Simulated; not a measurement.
**Sensitivity of the G0W0 gap of AlN (P6_3mc)**

A base run on AlN (P6_3mc), then changed inputs.

Calculated with an electronic-structure code; G0W0 on PBE, plane waves, PAW.

The database entry behind the starting cell differs from later determinations by our own check (inner coordinate u about 0.002 short), so it need not match the best structure at ambient conditions.

**1. The starting structure**

Symmetry: P6_3mc, No. 186, hexagonal system. Conventional cell: a = 3.113 Å, b = 3.113 Å, c = 4.981 Å, α = 90.00°, β = 90.00°, γ = 120.00°. Nearest to Al lie 4 N at 1.89 Å. Nearest to N lie 4 Al at 1.89 Å. Farther neighbours and most contacts between anions are not listed.

The cell and positions come from the Crystallography Open Database and are kept as given unless a step says otherwise. The default PAW set here is soft_2. Its files were made with PBE.

**2. The base run: 6×6×2 mesh, 124 empty bands, screening to 120 eV**

G0W0 replaces the xc potential by the self-energy, built once from these orbitals. Only a window of levels is corrected, while the sums run over the empty bands that the input names.

Contents of input.yaml:

```yaml
crystal:
  lattice:
    - [3.113, 0.0, 0.0]
    - [-1.5565, 2.695937082, 0.0]
    - [0.0, 0.0, 4.981]
  atoms:
    - { symbol: Al, position: [0.3333333333, 0.6666666667, 0.0] }
    - { symbol: Al, position: [0.6666666667, 0.3333333333, 0.5] }
    - { symbol: "N", position: [0.3333333333, 0.6666666667, 0.38] }
    - { symbol: "N", position: [0.6666666667, 0.3333333333, 0.88] }
kpoints:
  mp_grid: { grid: [6, 6, 2] }
hamiltonian:
  xc: pbe
scf:
  occupations: { method: fixed }
gw:
  n_empty_bands: 124
  ecut_chi: 120
  qp_bands: [v2, c2]
  qp_kpoints: band_edges
  screening: { model: contour_deformation }
```

Launch:

```console
> dft run input.yaml --threads 2 --pin off --max-ram 92160MiB --backend cuda --events-out ev --progress --plain --runs-dir out --devices 1 --max-vram 13GiB  # rebuilt from the run's record
```

Numbers of over 12 decimals in the logs are rounded to 6 here.

Log:

```text
GPUs: using 1 of 1 available (devices: 1).
Engine: dft, x86_64-unknown-linux-gnu
Pseudopotentials: kind: paw
Pseudopotential: Al, paw, valence charge 3, recommended cutoff 420 eV (normal), Al.paw
Pseudopotential: N, paw, valence charge 5, recommended cutoff 420 eV (normal), N.paw
Functional definition: PBE
  parameter kappa = 0.804
  parameter beta = 0.066725
  exchange = pbe_x(kappa = kappa, mu = beta*pi^2/3)
  correlation = pbe_c(beta = beta)
device memory: the entry about to start is reckoned to put 0.6 GiB on a device that reports 64.8 GiB free (of which the cap on the GPU budget leaves the run 13.0 GiB)
GPU FFT provider: cuFFT
GPU libraries: cuBLAS 13.8.2, cuFFT 12.4.0, cuSOLVER 12.3.4
Crystal: 4 atoms, lattice volume = 41.803 Å³
Basis set: ecut = 420 eV, 809 PW (Γ)
Bands: 12, of which v1, the nominal top of the filled ones, is band 8 counted from 1 (7 counted from 0)
Symmetry: 12 space group operations
Space group: P63mc (ITA 186), of the structure as read, at distance tolerance 3.5e-5 Å
k-points: 14 of 72
Non-local potential: Al, projectors of the file, l = 0: 2, l = 1: 2, l = 2: 1
Non-local potential: N, projectors of the file, l = 0: 2, l = 1: 2, l = 2: 1
PAW form: soft (Blöchl's): semilocal exchange-correlation on the pseudo side does not see the compensation charge
PAW one-centre angular grid: Al, 110 points (default); XC on 64 Gauss nodes
PAW one-centre angular grid: N, 110 points (default); XC on 64 Gauss nodes
Initial density: superposition of atomic densities (neutral atoms: chi_scale 0, normalization atom), corrected by the library's trained network
Initial wavefunctions: pseudopotential atomic-orbital guess
GPU buffer pool allocated for 20736 grid points (all kernels)
GPU transforms: local potential and band sums: pruned to the plane-wave sphere, on 24×24×36
Functional: x = pbe(κ = 0.804, μ = 0.219515), c = pbe(β = 0.066725)
SCF iter   1: F=—  HF=-1848.496061 eV  |F-HF|=—  |Δ(HF+E_count)|=         —  Δρ=8.03e-4  dr2=1.25e-4  ethr=1.77e-3  ⟨swp⟩=4.8  Hψ=919  notcnv=0  defer=23
preconditioner: auto → none  [insulator: Δε(μ)=4.209 eV  Ē_g=13.125 eV  n_scr=2 (ndim 8)  ℏωp=23.0 eV  f_vac=0.000  ε∞_Penn≈4.1]
SCF iter   2: F=—  HF=-1848.496407 eV  |F-HF|=—  |Δ(HF+E_count)|=   3.46e-4  Δρ=4.11e-4  dr2=1.98e-5  ethr=7.80e-7  ⟨swp⟩=2.1  Hψ=416  notcnv=0  defer=28
SCF iter   3: F=—  HF=-1848.496476 eV  |F-HF|=—  |Δ(HF+E_count)|=   6.83e-5  Δρ=1.71e-4  dr2=5.09e-6  ethr=1.24e-7  ⟨swp⟩=2.0  Hψ=251  notcnv=0  defer=13
iter 4 did not close the SCF: its close was put off for the readings that it lacked (scf_convergence_deferred on its scf_iter line)
SCF iter   4: F=-1848.496489 eV  HF=-1848.496489 eV  |F-HF|=2.39e-8  |Δ(HF+E_count)|=   1.37e-5  Δρ=1.84e-5  dr2=7.31e-8  ethr=3.18e-8  ⟨swp⟩=2.0  Hψ=279  notcnv=0  defer=25
[...]
E sigma→0 (E₀):  -1848.496489 eV
Fermi energy:    7.119915 eV
--- Per-component energies (eV) ---
  E_band       = 30.384300
  E_kinetic    = 318.964083
  E_local      = -448.277457  (includes V_loc(G=0)·N_el)
  E_nonlocal   = 110.833818
  E_hartree    = 155.693552
  E_xc         = -203.725013
  E_vxc        = -215.994792  (∫ρ·V_xc dr)
  E_paw        = -1190.322396  (= ΣΔE_a)
  E_vpaw       = -46.528699  (= ΣTr[D̂ρ^β])
  E_aug_tail   = 0.000194  (compensation charges beyond the density's cutoff)
  E_ewald      = -591.663270
  E_smearing   = -0.000000  (= −TS)
  E_closure    = 0.000000  (closes the sum)
  Σ components = -1848.496489   (vs F -1848.496489, Δ=0.00e0)
--- Band table (eV; the first three rows and the last of 14) ---
  k-point 0: bands = [... 4 lower, 6.2912, 6.9406, 6.9406, 7.1199, 11.3328, 13.7887, 17.7306, 18.2934]
  k-point 1: bands = [... 4 lower, 6.6062, 6.6062, 6.6062, 6.6062, 13.5861, 13.5861, 17.4714, 17.4714]
  k-point 2: bands = [... 4 lower, 5.6524, 5.9000, 6.8619, 6.9494, 12.6159, 14.8484, 16.3056, 16.9152]
  k-point 13: bands = [... 4 lower, 3.3013, 3.3013, 6.3421, 6.3421, 14.5526, 14.5526, 14.9886, 14.9886]
--- G₀W₀: contour deformation, 6 samples at zero and on the imaginary axis and 1 off it, 72 q-points, 124 empty bands' worth ---
  eigenvalues of the whole cell's RPA ε∞ on this k-mesh (on a slab, of 1 + 4πα/V) = 4.2365, 4.2365, 4.3933; static W/v taken at q = 0 is 0.231172
  gw.qp_kpoints: band_edges: 12 of 14 stored k-points solved, in 1 pass; an edge of the gap read off the rows below is read off those points alone
    valence top: of the k-points left out ik 8 came nearest to being solved in a further pass, in band 8 (counted from 1, as in the quasiparticle table): it holds the edge there only if its correction is more favourable than any solved in that band by at least 0.587 eV; those differ by 0.263 eV
    conduction bottom: of the k-points left out ik 9 came nearest to being solved in a further pass, in band 9 (counted from 1, as in the quasiparticle table): it holds the edge there only if its correction is more favourable than any solved in that band by at least 2.201 eV; those differ by 0.464 eV
    ik  band        ε_KS         Σx   Σc(E_QP)       V_xc       Z   E_QP_lin       E_QP  E_QP is
     0     7      6.9406   -21.7002     3.2032   -17.6742  0.7829     6.1116     6.1178  root
     0     8      7.1199   -21.8858     3.2606   -17.8146  0.7813     6.3032     6.3093  root
     0     9     11.3328    -9.7538    -3.8977   -14.4516  0.8164    12.1373    12.1330  root
     0    10     13.7887    -7.9470    -4.3831   -13.1976  0.8232    14.6621    14.6562  root
     1     7      6.6062   -21.7106     3.3109   -17.5271  0.7813     5.7263     5.7337  root
     1     8      6.6062   -21.7106     3.3109   -17.5271  0.7813     5.7263     5.7337  root
     1     9     13.5861    -9.3776    -4.3104   -14.6289  0.8089    14.5344    14.5270  root
     1    10     13.5861    -9.3776    -4.3104   -14.6289  0.8089    14.5344    14.5270  root
[...]
13     7      6.3421   -21.7925     3.4142   -17.4711  0.7787     5.4265     5.4349  root
    13     8      6.3421   -21.7925     3.4142   -17.4711  0.7787     5.4265     5.4349  root
    13     9     14.5526    -6.8487    -4.5625   -12.2095  0.8052    15.3573    15.3509  root
    13    10     14.5526    -6.8487    -4.5625   -12.2095  0.8052    15.3573    15.3509  root
[key lines of the parts left out:]
SCF converged after 6 iterations
Free energy (F): -1848.496489 eV
```

Wall time 8.1 s (1 × NVIDIA H100 80GB HBM3 (shared by 6 runs) with 2 threads of AMD EPYC 7R13 (Zen 3), shared host); peak memory 1.1 GiB; 9.6 s of CPU time.

Numbers from this step:

```
bands summed                                 : 132
RPA ε∞ on this mesh (eigenvalues)            : 4.236, 4.236, 4.393
plane waves in the screening matrix          : 135
q-points in the mesh                         : 72
G0W0 gap on the mesh                         : 5.824 eV
k of the valence top                         : 0, 0, 0
k of the conduction bottom                   : 0, 0, 0
starting gap on the mesh                     : 4.213 eV
Z at the valence top                         : 0.7813
Z at the conduction bottom                   : 0.8164
least direct G0W0 gap on the computed points : 5.824 eV
```

The gap on the mesh goes from 4.21 eV to 5.82 eV, a correction of +1.61 eV. Between the two edge states, bare exchange in place of the xc potential would open the gap by 8.77 eV, and correlation takes back 7.16 eV.

**3. Variant: accuracy level**

input.yaml: that of step 2 with these lines changed.

```diff
@@ -17,4 +17,4 @@
 gw:
-  n_empty_bands: 124
-  ecut_chi: 120
+  n_empty_bands: 94
+  ecut_chi: 100
   qp_bands: [v2, c2]
@@ -22 +22,2 @@
   screening: { model: contour_deformation }
+accuracy: low
```

Log:

```text
settings of this run that can trade accuracy for cost: accuracy: low. Do not mix this run's numbers with those of runs without the same settings; the input reference describes each key
GPUs: using 1 of 1 available (devices: 1).
[...]
GPU FFT provider: cuFFT
GPU libraries: cuBLAS 13.8.2, cuFFT 12.4.0, cuSOLVER 12.3.4
Crystal: 4 atoms, lattice volume = 41.803 Å³
Basis set: ecut = 420 eV, 809 PW (Γ)
Bands: 12, of which v1, the nominal top of the filled ones, is band 8 counted from 1 (7 counted from 0)
[... 1 set-up line as in the run before ...]
[...]
k-points: 14 of 72
[...]
GPU buffer pool allocated for 20736 grid points (all kernels)
[...]
SCF iter   1: F=—  HF=-1848.496061 eV  |F-HF|=—  |Δ(HF+E_count)|=         —  Δρ=8.03e-4  dr2=1.25e-4  ethr=1.77e-3  ⟨swp⟩=4.8  Hψ=919  notcnv=0  defer=23
[...]
SCF iter   6: F=-1848.496489 eV  HF=-1848.496489 eV  |F-HF|=3.00e-11  |Δ(HF+E_count)|=   6.21e-9  Δρ=2.60e-7  dr2=1.33e-11  ethr=2.17e-11  ⟨swp⟩=3.9  Hψ=890  notcnv=0
SCF 1 converged in 6 iterations: F = -1848.496489 eV  dr2 = 1.33e-11
[...]
NSCF: frozen V_eff on 14 k-points
[...]
G₀W₀ screening: q 1/14
[... further progress lines ...]
SCF converged after 6 iterations
Free energy (F): -1848.496489 eV
[...]
Internal energy: -1848.496489 eV  (E = F + TS)
E sigma→0 (E₀):  -1848.496489 eV
Fermi energy:    7.119915 eV
[...]
--- Band table (eV; the first three rows and the last of 14) ---
  k-point 0: bands = [... 4 lower, 6.2912, 6.9406, 6.9406, 7.1199, 11.3328, 13.7887, 17.7306, 18.2934]
  k-point 1: bands = [... 4 lower, 6.6062, 6.6062, 6.6062, 6.6062, 13.5861, 13.5861, 17.4714, 17.4714]
  k-point 2: bands = [... 4 lower, 5.6524, 5.9000, 6.8619, 6.9494, 12.6159, 14.8484, 16.3056, 16.9152]
  k-point 13: bands = [... 4 lower, 3.3013, 3.3013, 6.3421, 6.3421, 14.5526, 14.5526, 14.9886, 14.9886]
[...]
bands read: the sum over 102 bands ends inside a degenerate multiplet in 1 slot, whose members it reads at an even weight; the widest, k=0: bands 102 to 103 (counted from 1) at 1/2 each
[...]
0     7      6.9406   -21.7002     3.3202   -17.6742  0.7844     6.2303     6.2348  root
     0     8      7.1199   -21.8858     3.3773   -17.8146  0.7828     6.4215     6.4260  root
     0     9     11.3328    -9.7538    -3.8425   -14.4516  0.8176    12.1931    12.1881  root
     0    10     13.7887    -7.9470    -4.3350   -13.1976  0.8238    14.7108    14.7042  root
     1     7      6.6062   -21.7106     3.4243   -17.5271  0.7828     5.8415     5.8470  root
     1     8      6.6062   -21.7106     3.4243   -17.5271  0.7828     5.8415     5.8470  root
     1     9     13.5861    -9.3776    -4.2424   -14.6289  0.8099    14.6036    14.5950  root
     1    10     13.5861    -9.3776    -4.2424   -14.6289  0.8099    14.6036    14.5950  root
[...]
13     7      6.3421   -21.7925     3.5235   -17.4711  0.7801     5.5378     5.5442  root
    13     8      6.3421   -21.7925     3.5235   -17.4711  0.7801     5.5378     5.5442  root
    13     9     14.5526    -6.8487    -4.4927   -12.2095  0.8058    15.4283    15.4207  root
    13    10     14.5526    -6.8487    -4.4927   -12.2095  0.8058    15.4283    15.4207  root
```

Run time: 6 s. Hardware: 1 × NVIDIA H100 80GB HBM3 (shared by 6 runs) with 2 threads; peak memory 1 GiB.

The G0W0 gap on the mesh is 5.762 eV.

Against the base:

| setting | base | variant |
| --- | --- | --- |
| empty bands | 124 | 94 |
| screening cutoff (eV) | 120 | 100 |
| accuracy | - | low |

| quantity | variant | base |
| --- | --- | --- |
| starting gap on the mesh | 4.213 | 4.213 |
| G0W0 gap on the mesh | 5.762 | 5.824 |
| least direct G0W0 gap on the computed points | 5.762 | 5.824 |
| Z at the valence top | 0.783 | 0.781 |
| Z at the conduction bottom | 0.818 | 0.816 |

**4. Variant: wider window of levels**

input.yaml: that of step 3 with these lines changed.

```diff
@@ -19,5 +19,4 @@
   ecut_chi: 100
-  qp_bands: [v2, c2]
-  qp_kpoints: band_edges
+  qp_bands: [v6, c6]
+  qp_kpoints: [[0, 0, 0]]
   screening: { model: contour_deformation }
-accuracy: low
```

Log:

```text
GPUs: using 1 of 1 available (devices: 1).
[...]
GPU FFT provider: cuFFT
GPU libraries: cuBLAS 13.8.2, cuFFT 12.4.0, cuSOLVER 12.3.4
Crystal: 4 atoms, lattice volume = 41.803 Å³
Basis set: ecut = 420 eV, 809 PW (Γ)
Bands: 12, of which v1, the nominal top of the filled ones, is band 8 counted from 1 (7 counted from 0)
[... 1 set-up line as in the run before ...]
[...]
k-points: 14 of 72
[...]
GPU buffer pool allocated for 20736 grid points (all kernels)
[...]
SCF iter   1: F=—  HF=-1848.496061 eV  |F-HF|=—  |Δ(HF+E_count)|=         —  Δρ=8.03e-4  dr2=1.25e-4  ethr=1.77e-3  ⟨swp⟩=4.8  Hψ=919  notcnv=0  defer=23
[...]
SCF iter   6: F=-1848.496489 eV  HF=-1848.496489 eV  |F-HF|=3.00e-11  |Δ(HF+E_count)|=   6.21e-9  Δρ=2.60e-7  dr2=1.33e-11  ethr=2.17e-11  ⟨swp⟩=3.9  Hψ=890  notcnv=0
SCF 1 converged in 6 iterations: F = -1848.496489 eV  dr2 = 1.33e-11
[...]
G₀W₀ screening: q 1/14
[... further progress lines ...]
SCF converged after 6 iterations
Free energy (F): -1848.496489 eV
[...]
Internal energy: -1848.496489 eV  (E = F + TS)
E sigma→0 (E₀):  -1848.496489 eV
Fermi energy:    7.119915 eV
[...]
--- Band table (eV; the first three rows and the last of 14) ---
  k-point 0: bands = [... 4 lower, 6.2912, 6.9406, 6.9406, 7.1199, 11.3328, 13.7887, 17.7306, 18.2934]
  k-point 1: bands = [... 4 lower, 6.6062, 6.6062, 6.6062, 6.6062, 13.5861, 13.5861, 17.4714, 17.4714]
  k-point 2: bands = [... 4 lower, 5.6524, 5.9000, 6.8619, 6.9494, 12.6159, 14.8484, 16.3056, 16.9152]
  k-point 13: bands = [... 4 lower, 3.3013, 3.3013, 6.3421, 6.3421, 14.5526, 14.5526, 14.9886, 14.9886]
[...]
0     3      1.1564   -19.7616     4.7274   -13.8604  0.7279    -0.0588    -0.0174  root
     0     4      6.2912   -21.6879     3.4949   -17.3913  0.7814     5.4831     5.4895  root
     0     5      6.2912   -21.6879     3.4949   -17.3913  0.7814     5.4831     5.4895  root
     0     6      6.9406   -21.7002     3.3197   -17.6742  0.7844     6.2298     6.2343  root
     0     7      6.9406   -21.7002     3.3197   -17.6742  0.7844     6.2298     6.2343  root
     0     8      7.1199   -21.8858     3.3768   -17.8146  0.7828     6.4211     6.4256  root
     0     9     11.3328    -9.7538    -3.8428   -14.4516  0.8176    12.1929    12.1879  root
     0    10     13.7887    -7.9470    -4.3353   -13.1976  0.8238    14.7106    14.7040  root
     0    11     17.7306    -8.1963    -5.6008   -15.0166  0.7595    18.9753    18.9501  root
     0    12     18.2934    -5.8097    -4.9927   -11.7279  0.8066    19.2302    19.2188  root
     0    13     18.2934    -5.8097    -4.9927   -11.7279  0.8066    19.2302    19.2188  root
     0    14     20.2877    -6.4064    -5.2758   -12.7825  0.7974    21.4004    21.3880  root
```

Elapsed: 7.1 s, on 1 × NVIDIA H100 80GB HBM3 (shared by 6 runs) with 2 threads; peak memory 1 GiB.

Absolute levels on the run's own zero. QP, by row:

| k index | band | KS (eV) | Sigma_x (eV) | Sigma_c (eV) | Vxc (eV) | Z | QP linearised (eV) | QP (eV) | source | doubts |
| --- | --- | --- | --- | --- | --- | --- | --- | --- | --- | --- |
| 0 | 3 | 1.156 | -19.76 | 4.727 | -13.86 | 0.7279 | -0.0588 | -0.0174 | root |  |
| 0 | 4 | 6.291 | -21.69 | 3.495 | -17.39 | 0.7814 | 5.483 | 5.489 | root |  |
| 0 | 5 | 6.291 | -21.69 | 3.495 | -17.39 | 0.7814 | 5.483 | 5.489 | root |  |
| 0 | 6 | 6.941 | -21.7 | 3.32 | -17.67 | 0.7844 | 6.23 | 6.234 | root |  |
| 0 | 7 | 6.941 | -21.7 | 3.32 | -17.67 | 0.7844 | 6.23 | 6.234 | root |  |
| 0 | 8 | 7.12 | -21.89 | 3.377 | -17.81 | 0.7828 | 6.421 | 6.426 | root |  |
| 0 | 9 | 11.33 | -9.754 | -3.843 | -14.45 | 0.8176 | 12.19 | 12.19 | root |  |
| 0 | 10 | 13.79 | -7.947 | -4.335 | -13.2 | 0.8238 | 14.71 | 14.7 | root |  |
| 0 | 11 | 17.73 | -8.196 | -5.601 | -15.02 | 0.7595 | 18.98 | 18.95 | root |  |
| 0 | 12 | 18.29 | -5.81 | -4.993 | -11.73 | 0.8066 | 19.23 | 19.22 | root |  |
| 0 | 13 | 18.29 | -5.81 | -4.993 | -11.73 | 0.8066 | 19.23 | 19.22 | root |  |
| 0 | 14 | 20.29 | -6.406 | -5.276 | -12.78 | 0.7974 | 21.4 | 21.39 | root |  |

Against the base:

| setting | base | variant |
| --- | --- | --- |
| empty bands | 124 | 94 |
| screening cutoff (eV) | 120 | 100 |
| levels asked | v2 to c2 | v6 to c6 |
| points asked | band edges | [[0, 0, 0]] |

**5. Results**

| Item | Value |
| --- | --- |
| base | 5.82 eV, 8.1 s |
| accuracy level | 5.76 eV, 6 s |
| wider window of levels | direct gap at the listed points 5.76 eV, 7.1 s |

What this shows: Accuracy level: the gap moves by −0.06 eV. The variant differs from the base in empty bands, screening cutoff and accuracy together, so the change can't be laid to one of them. Wider window of levels: only the listed points were computed; the least direct gap there is 5.76 eV, with empty bands, screening cutoff, levels asked and points asked changed against the base. All runs here use a coarse mesh and modest cutoffs; they test settings and are not final values. The 6×6×2 mesh is coarse for this cell (its supercell is 10 Å along the shortest edge). The RPA ε∞ on it, from the PBE start, is 4.24 and 4.39; such meshes misread the long-range screening, most where the gap is narrow.

[Paths, hosts, dates, memory and timing lines, banners, echoed tables and standing remarks are left out of the program output.]

[Logs are printed without paths, hosts, clocks, repeated set-up lines and the standing remarks that a program may print on its own settings, such as how far it seeks lower states.]

[Runs of the session that timed out or met a known fault of the program may be left out.]

[Cells called generated may have been cut or substituted from an entry of the Crystallography Open Database or the Materials Project.]

[Hosts, paths, dates, database ids (printed as entryN), source tags and the programs' standing remarks are cut or masked in the printed files.]
